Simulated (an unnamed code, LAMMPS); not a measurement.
# Settings and their price: amorphous Ge (61 atoms)

Density of this cell: 5.23 g/cm³. The cell holds 61 atoms: 61 Ge. Its edges and angles: a = 11.207 Å, b = 11.207 Å, c = 11.207 Å, α = 90.0°, β = 90.0°, γ = 90.0°. 61 atoms (61 Ge) placed at random at 5.23 g/cm³, melted at 3500 K for 10 ps at fixed volume with the Tersoff potential (Tersoff, Phys. Rev. B 39, 5566 (1989)). Quenched from 3500 K to 300 K at 6 K/ps and fixed volume, annealed at 1300 K for 20 ps, held 5 ps.

Geometry: as built.

Reference run: Kohn-Sham DFT, PBE, PAW (set soft_2), plane waves (unnamed code), cutoff 420 eV, Γ point, gaussian smearing of 0.05 eV.

- r.m.s. force component: 0.4889 eV/Å
- pressure: 3.833 GPa
- spacing of highest filled and lowest empty level: 0.0632 eV
- SCF cycles: 10
- time: 3.5 min on 4 threads of Arm Neoverse V2, shared host

**Question.** The same geometry is run again with each of these changes. How far do the results move, and how long does each run take?
- functional r2SCAN (500 eV)
- k-mesh 2×2×2
- functional BLYP
- cutoff 500 eV
- rPW86 exchange with PBE correlation+rVV10
- cutoff 300 eV
- repeat of the reference

Each row is set against the plane-wave reference (Kohn-Sham DFT, PBE, PAW (set soft_2), plane waves; r.m.s. force component 0.489 eV/Å). Energies are set beside the reference only for runs with its functional, potentials and electron count. The program adds a Pulay correction for the finite basis to its stress, so pressure follows the cutoff otherwise than in a code without one. Times are for 4 threads of Arm Neoverse V2, shared host. The reference's time includes Bader charges, ELF and grids, which some other runs skip.

| run | Δ force, r.m.s. (meV/Å) | share of r.m.s. force (%) | Δ energy (meV/atom) | Δ pressure (GPa) | cycles | time | host memory (GiB) |
| --- | --- | --- | --- | --- | --- | --- | --- |
| reference | - | - | - | - | 10 | 3.5 min | 2.1 |
| functional r2SCAN (500 eV) | 97.9 | 20.0 | - | -2.62 | 12 | 78 s | 4.5 |
| k-mesh 2×2×2 | 161 | 32.9 | -32.2 | -0.496 | 9 | 5.3 min | 6.0 |
| functional BLYP | 37.0 | 7.56 | - | 3.90 | 10 | 27 s | 2.1 |
| cutoff 500 eV | 0.05 | 0.0103 | -0.954 | 4.0e-4 | 10 | 34 s | 2.7 |
| rPW86 exchange with PBE correlation+rVV10 | 46.1 | 9.42 | - | 1.69 | 9 | 37 s | 2.6 |
| cutoff 300 eV | 7.92 | 1.62 | 127 | 0.0302 | 10 | 17 s | 1.4 |
| repeat of the reference | 0.001 | 2.0e-4 | 0 | 0 | 10 | 26 s | 2.1 |

Among the changes of functional, dispersion, potentials or spin set against this reference, functional r2SCAN (500 eV) moves the forces most, by 98 meV/Å r.m.s. (20 %). Among numerical settings the force difference runs from 0.05 meV/Å (cutoff 500 eV) to 161 meV/Å (k-mesh 2×2×2). The tighter setting k-mesh 2×2×2 moves forces by 33 %, so the reference isn't converged in that respect. 

[Hosts, paths, dates, database ids (printed as entryN), source tags and the programs' standing remarks are cut or masked in the printed files.]
